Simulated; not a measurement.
# TmCd (Pm-3m): the cell at rest

Aim: bring TmCd (Pm-3m) to small forces and stress, as phonons need.

Calculated with an electronic-structure code; DFT PBEsol, scalar-relativistic, plane waves, PAW.

In doubt: a part-filled 4f shell, where there is one, can sit in one of many states (steps 2, 3, 4, 6, 7), so energies may not be the lowest and differences between runs may mislead; derivatives with an open 4f shell can jump between states (steps 2, 3, 4, 6, 7), which bears on forces and vibrations.

## 1. Starting point

The structure is cubic, space group Pm-3m (No. 221). Conventional cell: a = 3.645 Å, b = 3.645 Å, c = 3.645 Å, α = 90.00°, β = 90.00°, γ = 90.00°. Nearest to Tm lie 8 Cd at 3.16 Å. Nearest to Cd lie 8 Tm at 3.16 Å. Farther neighbours are not listed.

Structure file:

```cif
data_structure
_symmetry_space_group_name_H-M 'P 1'
_symmetry_Int_Tables_number 1
_cell_length_a 3.6450
_cell_length_b 3.6450
_cell_length_c 3.6450
_cell_angle_alpha 90.000
_cell_angle_beta 90.000
_cell_angle_gamma 90.000
_cell_volume 48.43
loop_
_atom_site_label
_atom_site_type_symbol
_atom_site_fract_x
_atom_site_fract_y
_atom_site_fract_z
_atom_site_occupancy
Tm1 Tm 0.50000 0.50000 0.50000 1
Cd2 Cd 0.00000 0.00000 0.00000 1
```

## 2. A magnetic order at the starting cell, 2 atoms

Phonons depend on the magnetic state, so simple orders are compared first, at the starting cell. This run starts ferromagnetic.

input.yaml

```yaml
crystal:
  lattice:
    - [3.645, 0.0, 0.0]
    - [0.0, 3.645, 0.0]
    - [0.0, 0.0, 3.645]
  atoms:
    - { symbol: Tm, position: [0.5, 0.5, 0.5], spin: 2.0 }
    - { symbol: Cd, position: [0.0, 0.0, 0.0] }
kpoints:
  mp_grid: { grid: [8, 8, 8] }
hamiltonian:
  xc: pbesol
scf:
  occupations: { method: gaussian, width: 0.05 }
  max_iter: 100
output:
  forces: true
  stress: true
  eigenvalues: true
  populations: true
magnetization:
  spin_polarized: true
```

Run with:

```sh
dft run input.yaml --threads 8 --pin off --max-ram 14336MiB --backend cpu --events-out ev --progress --plain --runs-dir out
```

Numbers of over 12 decimals in the logs are rounded to 6 here.

Output:

```text
[...]
k-point 2 ↑: bands = [... 18 lower, 13.1310, 13.1679, 13.1679, 13.8779, 15.2555, 17.2137, 17.2137, 18.7309, ... 1 higher]
  k-point 34 ↓: bands = [... 18 lower, 13.8765, 13.8765, 14.2122, 14.2122, 14.2122, 15.0950, 19.6676, 19.6676, ... 1 higher]
--- Löwdin populations: 2 sites ---
  site symbol       q [e]    m [muB]
     0     Tm     23.9079     1.2954
     1     Cd     18.8001    -0.0000
  spilling = 0.006791 (of n_electrons = 43.000000)
[key lines of the parts left out:]
SCF converged after 18 iterations
Magnetization: 1.3100 μB (22.1550 up, 20.8450 down)
Free energy (F): -20980.256647 eV
Fermi energy:    14.201147 eV
P = ⅓ Tr σ = 2.3036 GPa (23.036 kbar)
```

Wall time 4.4 s (8 threads of Intel Xeon Platinum 8488C (Sapphire Rapids), shared host); peak memory 0.5 GiB.

Numbers from this step:

| Item | Value |
| --- | --- |
| magnetization | 1.310 μB |
| absolute magnetization | 1.318 μB |
| site moments | 1.302, -2.80e-4 μB |
| pressure | 2.304 GPa |
| volume per atom | 24.21 Å³ |
| gap on the k-mesh | 0 eV |

The cell carries a net spin moment of 1.31 μB and an absolute one of 1.32 μB.

## 3. A magnetic order at the starting cell, 4 atoms

Phonons depend on the magnetic state, so simple orders are compared first, at the starting cell. This run starts antiferromagnetic, q = (0.5, 0.5, 0.5).

System of this step: TmCd (Pm-3m). It takes space group Pm-3m (No. 221, cubic). The conventional cell has a = 3.645 Å, b = 3.645 Å, c = 3.645 Å, α = 90.00°, β = 90.00°, γ = 90.00°. Tm has 8 Cd at 3.16 Å nearest. Nearest to Cd lie 8 Tm at 3.16 Å. Farther neighbours are not listed.

input.yaml, the sections that differ from step 2:

```yaml
crystal:
  lattice:
    - [3.645, 3.645, 0.0]
    - [3.645, 0.0, 3.645]
    - [3.645, 0.0, -3.645]
  atoms:
    - { symbol: Tm, position: [0.5, 0.25, 0.75], spin: 2.0 }
    - { symbol: Tm, position: [0.5, 0.75, 0.25], spin: -2.0 }
    - { symbol: Cd, position: [0.0, 0.0, 0.0] }
    - { symbol: Cd, position: [0.0, 0.5, 0.5] }
# kpoints, hamiltonian, scf, output, magnetization: as in step 2
```

Output:

```text
[...]
Crystal: 4 atoms, lattice volume = 96.855 Å³
Basis set: ecut = 420 eV, 1917 PW (Γ), exchange–correlation on 72×72×72 points (8 copies of the dense FFT grid, shifted against one another)
Bands: 54, of which v1, the nominal top of the filled ones, is band 43 counted from 1 (42 counted from 0)
Symmetry: 48 space group operations
[...]
k-point 28 ↓: bands = [... 39 lower, 13.9105, 13.9105, 14.1404, 14.1404, 14.1942, 15.2487, 15.2487, 15.8921, ... 7 higher]
--- Löwdin populations: 4 sites ---
  site symbol       q [e]    m [muB]
     0     Tm     23.9186     1.2882
     1     Tm     23.9186    -1.2881
     2     Cd     18.7989    -0.0000
     3     Cd     18.7989    -0.0000
  spilling = 0.006571 (of n_electrons = 86.000000)
[key lines of the parts left out:]
SCF converged after 26 iterations
Magnetization: 0.0000 μB (43.0000 up, 43.0000 down)
Free energy (F): -41960.533098 eV
Fermi energy:    14.203091 eV
P = ⅓ Tr σ = 2.2360 GPa (22.360 kbar)
```

Run time: 33 s. Hardware: 8 threads; peak memory 1.5 GiB; 3.8 min of CPU time.

This step gave:

| Quantity | Value |
| --- | --- |
| absolute magnetization | 2.655 μB |
| site moments | 1.311, -1.311, -5.13e-8, -5.13e-8 μB |
| pressure | 2.236 GPa |

The cell carries a net spin moment of 0.00 μB and an absolute one of 2.65 μB, so the moments cancel.

## 4. A magnetic order at the starting cell, 4 atoms (run 2)

Phonons depend on the magnetic state, so simple orders are compared first, at the starting cell. This run starts antiferromagnetic, q = (0, 0, 0.5).

input.yaml, the sections that differ from step 3:

```yaml
crystal:
  lattice:
    - [3.645, 0.0, 0.0]
    - [0.0, 3.645, 0.0]
    - [0.0, 0.0, 7.29]
  atoms:
    - { symbol: Tm, position: [0.5, 0.5, 0.25], spin: 2.0 }
    - { symbol: Tm, position: [0.5, 0.5, 0.75], spin: -2.0 }
    - { symbol: Cd, position: [0.0, 0.0, 0.0] }
    - { symbol: Cd, position: [0.0, 0.0, 0.5] }
kpoints:
  mp_grid: { grid: [8, 8, 4] }
# hamiltonian, scf, output, magnetization: as in step 3
```

Output:

```text
[...]
Crystal: 4 atoms, lattice volume = 96.855 Å³
Basis set: ecut = 420 eV, 1865 PW (Γ), exchange–correlation on 50×50×100 points (8 copies of the dense FFT grid, shifted against one another)
Bands: 54, of which v1, the nominal top of the filled ones, is band 43 counted from 1 (42 counted from 0)
Symmetry: 16 space group operations
[...]
k-point 74 ↓: bands = [... 39 lower, 13.7068, 13.8546, 13.8555, 13.9019, 14.2310, 14.2772, 14.2774, 16.3801, ... 7 higher]
--- Löwdin populations: 4 sites ---
  site symbol       q [e]    m [muB]
     0     Tm     23.9158     1.2496
     1     Tm     23.9158    -1.2496
     2     Cd     18.8012    -0.0000
     3     Cd     18.8012    -0.0000
  spilling = 0.006580 (of n_electrons = 86.000000)
[key lines of the parts left out:]
SCF converged after 3 iterations
Magnetization: -0.0000 μB (43.0000 up, 43.0000 down)
Free energy (F): -41960.523038 eV
Fermi energy:    14.215142 eV
P = ⅓ Tr σ = 2.2609 GPa (22.609 kbar)
```

It took 55 s on 8 threads; peak memory 2.5 GiB; 6.7 min of CPU time.

The cell carries a net spin moment of 0.00 μB and an absolute one of 2.64 μB, so the moments cancel.

## 5. The orders compared

An antiferromagnetic start is carried into the relaxation if it ends more than 3 meV per atom below the ferromagnetic start.

Numbers from this step:

* start carried on: antiferromagnetic, q = (0.5, 0.5, 0.5)

Orders, by row:

| starting order | atoms | energy from the first start (meV/atom) | largest moment (μB) | gap on mesh (eV) | net moment of the cell (μB) | order kept |
| --- | --- | --- | --- | --- | --- | --- |
| ferromagnetic | 2 | 0 | 1.3 | 0 | 1.31 | yes |
| antiferromagnetic, q = (0.5, 0.5, 0.5) | 4 | -5 | 1.31 | 0 | 0 | yes |
| antiferromagnetic, q = (0, 0, 0.5) | 4 | -2.7 | 1.29 | 0 | 0 | yes |

The start carried on is the antiferromagnetic, q = (0.5, 0.5, 0.5) one.

## 6. Probe on a coarse mesh

A quick single point on a coarse mesh tells whether the cell has a gap and how far it is from rest, which sets the k mesh and smearing that follow.

input.yaml, the sections that differ from step 4:

```yaml
crystal:
  lattice:
    - [3.645, 3.645, 0.0]
    - [3.645, 0.0, 3.645]
    - [3.645, 0.0, -3.645]
  atoms:
    - { symbol: Tm, position: [0.5, 0.25, 0.75], spin: 2.0 }
    - { symbol: Tm, position: [0.5, 0.75, 0.25], spin: -2.0 }
    - { symbol: Cd, position: [0.0, 0.0, 0.0] }
    - { symbol: Cd, position: [0.0, 0.5, 0.5] }
kpoints:
  mp_grid: { grid: [6, 6, 6] }
scf:
  occupations: { method: gaussian, width: 0.1 }
  lower_state_search: "off"
# hamiltonian, output, magnetization: as in step 4
```

Output:

```text
[...]
Crystal: 4 atoms, lattice volume = 96.855 Å³
Basis set: ecut = 420 eV, 1917 PW (Γ), exchange–correlation on 72×72×72 points (8 copies of the dense FFT grid, shifted against one another)
Bands: 54, of which v1, the nominal top of the filled ones, is band 43 counted from 1 (42 counted from 0)
Symmetry: 48 space group operations
[...]
k-point 15 ↓: bands = [... 39 lower, 13.8989, 13.9029, 14.0708, 14.1553, 14.1894, 14.7440, 15.6953, 15.7881, ... 7 higher]
--- Löwdin populations: 4 sites ---
  site symbol       q [e]    m [muB]
     0     Tm     23.9170     1.2979
     1     Tm     23.9170    -1.2979
     2     Cd     18.7998     0.0000
     3     Cd     18.7998     0.0000
  spilling = 0.006586 (of n_electrons = 86.000000)
[key lines of the parts left out:]
SCF converged after 17 iterations
Magnetization: 0.0000 μB (43.0000 up, 43.0000 down)
Free energy (F): -41960.581417 eV
Fermi energy:    14.200014 eV
P = ⅓ Tr σ = 2.2992 GPa (22.992 kbar)
```

Elapsed: 1.6 s, on 8 threads; peak memory 0.65 GiB; 8.3 s of CPU time.

Numbers from this step:

- absolute magnetization: 2.662 μB
- site moments: 1.315, -1.315, 1.38e-15, -1.38e-15 μB
- pressure: 2.299 GPa

The coarse mesh shows no gap and a pressure of 2.3 GPa.

## 7. Relaxation

The cell and atoms are relaxed, since residual forces and stress would shift the frequencies.

input.yaml

```yaml
crystal:
  lattice:
    - [3.645, 3.645, 0.0]
    - [3.645, 0.0, 3.645]
    - [3.645, 0.0, -3.645]
  atoms:
    - { symbol: Tm, position: [0.5, 0.25, 0.75], spin: 1.45 }
    - { symbol: Tm, position: [0.5, 0.75, 0.25], spin: -1.45 }
    - { symbol: Cd, position: [0.0, 0.0, 0.0] }
    - { symbol: Cd, position: [0.0, 0.5, 0.5] }
kpoints:
  mp_grid: { grid: [12, 12, 12] }
hamiltonian:
  xc: pbesol
scf:
  occupations: { method: gaussian, width: 0.1 }
output:
  forces: true
  stress: true
  eigenvalues: true
  populations: true
  write_density: true
  write_potential: true
  elf: true
  volumetric_format: npy
magnetization:
  spin_polarized: true
relax:
  adjacent_minimum: "off"
  f_tol: 0.005
  max_steps: 80
  cell: { stress_tol: 0.05 }
```

Output:

```text
Warning: where an SCF of this run starts from atoms to list the orders of its open shells, Tm (site 0, from 0) starts with 1.50 μB on its 4f shell, in the place of the 1.45 μB that the deck gives it: an open f shell starts with all that it can hold by Hund's first rule. To start from spheres of the given moment, type scf.initial_density.shell_occupations: []
[...]
Crystal: 4 atoms, lattice volume = 96.855 Å³
Basis set: ecut = 420 eV, 1917 PW (Γ), exchange–correlation on 72×72×72 points (8 copies of the dense FFT grid, shifted against one another)
Bands: 54, of which v1, the nominal top of the filled ones, is band 43 counted from 1 (42 counted from 0)
Symmetry: 48 space group operations
[...]
k-points: 72 of 1728
[...]
Starting moments: Σ|m| = 2.9 μB on 2 of 4 sites
[...]
SCF iter  12: F=-41960.587498 eV  HF=-41960.587498 eV  |F-HF|=3.41e-8  |Δ(HF+E_count)|=  3.20e-10  Δρ=4.03e-6 (↑4.03e-6 ↓4.03e-6)  dr2=2.81e-8  dr2_m=6.03e-9  M=0.000 μB ∫|m|=2.655 μB  ethr=1.57e-11  ⟨swp⟩=15.7  Hψ=35433  notcnv=0
SCF 1 converged in 12 iterations: F = -41960.587498 eV  dr2 = 2.81e-8
[...]
relax step   1: F+E_penalty+E_count = -41960.58749814 eV  Δ(F+E_penalty+E_count) = +0.000e0 eV  max|allowed force component| = 4.349e-28 eV/Å  Δτ_max = 0.0000 Å  P = +2.294 GPa  Ω = 96.855 Å³  (12 SCF iters, dr2 threshold 1.00e-7 eV, accepted)
Crystal: 4 atoms, lattice volume = 102.378 Å³
Basis set: ecut = 420 eV, 1989 PW (Γ), exchange–correlation on 72×72×72 points (8 copies of the dense FFT grid, shifted against one another)
[...]
SCF iter  10: F=-41960.613611 eV  HF=-41960.613611 eV  |F-HF|=6.95e-8  |Δ(HF+E_count)|=   3.58e-8  Δρ=6.71e-6 (↑6.71e-6 ↓6.71e-6)  dr2=6.70e-8  dr2_m=1.80e-8  M=0.000 μB ∫|m|=2.638 μB  ethr=1.30e-10  ⟨swp⟩=13.8  Hψ=43005  notcnv=0
SCF 2 converged in 10 iterations: F = -41960.613611 eV  dr2 = 6.70e-8
relax step   2: F+E_penalty+E_count = -41960.61361072 eV  Δ(F+E_penalty+E_count) = -2.611e-2 eV  max|allowed force component| = 3.445e-29 eV/Å  Δτ_max = 0.0000 Å  P = -0.529 GPa  Ω = 102.378 Å³  energy of the carried Pulay correction = -1.763e-3 eV  (10 SCF iters, dr2 threshold 4.00e-7 eV, accepted)
Crystal: 4 atoms, lattice volume = 101.296 Å³
[...]
SCF iter   8: F=-41960.615890 eV  HF=-41960.615890 eV  |F-HF|=2.81e-7  |Δ(HF+E_count)|=   4.76e-8  Δρ=1.30e-5 (↑1.30e-5 ↓1.30e-5)  dr2=2.36e-7  dr2_m=7.35e-8  M=0.000 μB ∫|m|=2.641 μB  ethr=8.93e-11  ⟨swp⟩=11.5  Hψ=39936  notcnv=0
SCF 3 converged in 8 iterations: F = -41960.615890 eV  dr2 = 2.36e-7
relax step   3: F+E_penalty+E_count = -41960.61589015 eV  Δ(F+E_penalty+E_count) = -2.279e-3 eV  max|allowed force component| = 2.149e-28 eV/Å  Δτ_max = 0.0000 Å  P = -0.043 GPa  Ω = 101.296 Å³  energy of the carried Pulay correction = -1.430e-3 eV  (8 SCF iters, dr2 threshold 4.00e-7 eV, accepted)
[...]
SCF iter  11: F=-41960.617332 eV  HF=-41960.617332 eV  |F-HF|=3.64e-11  |Δ(HF+E_count)|=  1.46e-11  Δρ=1.61e-7 (↑1.61e-7 ↓1.61e-7)  dr2=3.74e-11  dr2_m=1.20e-11  M=0.000 μB ∫|m|=2.641 μB  ethr=1.00e-12  ⟨swp⟩=6.5  Hψ=23330  notcnv=0
SCF 4 converged in 11 iterations: F = -41960.617332 eV  dr2 = 3.74e-11
relax step   4: F+E_penalty+E_count = -41960.61733249 eV  Δ(F+E_penalty+E_count) = -1.442e-3 eV  max|allowed force component| = 2.548e-28 eV/Å  Δτ_max = 0.0000 Å  P = -0.044 GPa  Ω = 101.296 Å³  stress off target by 4.37e-2 GPa  SCF on the basis re-selected at this cell (its energy is not comparable with the rows above)  (11 SCF iters)
basis re-selected at this cell: Δ(F+E_penalty+E_count) = -1.442e-3 eV, ΔP = -0.001 GPa vs the last step (what re-selecting the basis moved, of the pressure what is left beyond the Pulay correction that the steps carried, after the strain that the cell walked since its last selection, with what the two solves' SCF thresholds leave and, on support functions, any second-order correction that the steps lacked; it is no m [...]
SCF converged after 11 iterations
Magnetization: 0.0000 μB (43.0000 up, 43.0000 down)
Absolute magnetization: 2.6374 μB (∫|ρ↑−ρ↓|, with the PAW one-centre terms)
[...]
Per-site moments (μB) at R_I (Å): [(1.303885, 1.321730), (-1.303885, 1.321730), (1.282925808552499e-15, 1.321730), (-1.2829258085524999e-15, 1.321730)]
Free energy (F): -41960.617332 eV
[...]
Internal energy: -41960.491405 eV  (E = F + TS)
E sigma→0 (E₀):  -41960.554369 eV
Entropy (-TS):   -0.125928 eV (-31.482 meV/atom)
Fermi energy:    13.471426 eV
[...]
--- Stress (GPa, compression-positive) ---
       -0.043748       0.000000       0.000000
       -0.000000      -0.043748      -0.000000
       -0.000000      -0.000000      -0.043748
  P = ⅓ Tr σ = -0.0437 GPa (-0.437 kbar)
--- Band table (eV; the first three rows and the last of 144) ---
  k-point 0 ↑: bands = [... 39 lower, 13.1402, 13.1402, 13.4483, 13.4483, 13.4483, 14.1187, 14.4958, 14.4958, ... 7 higher]
  k-point 1 ↑: bands = [... 39 lower, 13.1408, 13.1408, 13.4483, 13.4509, 13.4509, 14.4283, 14.4727, 14.4727, ... 7 higher]
  k-point 2 ↑: bands = [... 39 lower, 13.1425, 13.1425, 13.4484, 13.4592, 13.4592, 14.4123, 14.4123, 15.1205, ... 7 higher]
  k-point 71 ↓: bands = [... 39 lower, 13.1752, 13.1752, 13.4065, 13.4065, 13.4552, 14.4849, 14.4849, 15.1575, ... 7 higher]
--- Relaxed structure (3 steps of the walk, 3 accepted, 1 SCFs on fresh bases) ---
  F+E_penalty+E_count = -41960.61733249 eV   max|allowed force component| = 2.548e-28 eV/Å   (the final SCF, on the basis selected at the relaxed cell)
  cell:  # Å, volume = 101.2965 Å³
    - [3.699884, 3.699884, 0]
    - [3.699884, 0, 3.699884]
    - [3.699884, 0, -3.699884]
  atoms:
    - { symbol: Tm, position: [0.5, 0.250000, 0.750000] }
    - { symbol: Tm, position: [0.5, 0.75, 0.250000] }
    - { symbol: Cd, position: [0, 0, 0] }
    - { symbol: Cd, position: [0, 0.5, 0.5] }
--- Löwdin populations: 4 sites ---
  site symbol       q [e]    m [muB]
     0     Tm     23.8774     1.2884
     1     Tm     23.8774    -1.2884
     2     Cd     18.8272    -0.0000
     3     Cd     18.8272    -0.0000
  spilling = 0.006869 (of n_electrons = 86.000000)
```

The job ended after 19 s (8 threads; peak memory 1 GiB; 2.1 min of CPU time).

Relaxation path:

| step | energy less that of the first step (eV) | largest force component (eV/Å) | pressure (GPa) | volume (Å³) |
| --- | --- | --- | --- | --- |
| 1 | 0.0000 | 0.0000 | 2.29 | 96.86 |
| 2 | -0.0261 | 0.0000 | -0.53 | 102.38 |
| 3 | -0.0284 | 0.0000 | -0.04 | 101.30 |
| 4* | -0.0298 | 0.0000 | -0.04 | 101.30 |

Relaxation steps marked * repeat the geometry before them on a plane-wave basis chosen anew for their cell, so energy and pressure can jump there.

Forces are held to the 48 operations that the run works with; a distortion that breaks them can't arise in this run.

| cell as run | before | after | change |
| --- | --- | --- | --- |
| a (Å) | 5.155 | 5.232 | +1.5 % |
| b (Å) | 5.155 | 5.232 | +1.5 % |
| c (Å) | 5.155 | 5.232 | +1.5 % |
| volume (Å³/atom) | 24.21 | 25.32 | +4.6 % |

The relaxed structure:

```xyz
4
Lattice="3.6999 3.6999 0.0000 3.6999 0.0000 3.6999 3.6999 0.0000 -3.6999" Properties=species:S:1:pos:R:3 pbc="T T T"
Tm    5.5498    1.8499   -1.8499
Tm    5.5498    1.8499    1.8499
Cd    0.0000    0.0000    0.0000
Cd    3.6999    0.0000    0.0000
```

This step gave:

* absolute magnetization: 2.637 μB
* site moments: 1.304, -1.304, 1.28e-15, -1.28e-15 μB
* pressure: -0.04375 GPa
* volume per atom: 25.32 Å³

[end of part 1 of 2]

[Logs are printed without paths, hosts, clocks, repeated set-up lines and the standing remarks that a program may print on its own settings, such as how far it seeks lower states.]

[Hosts, paths, dates, database ids (printed as entryN), source tags and the programs' standing remarks are cut or masked in the printed files.]
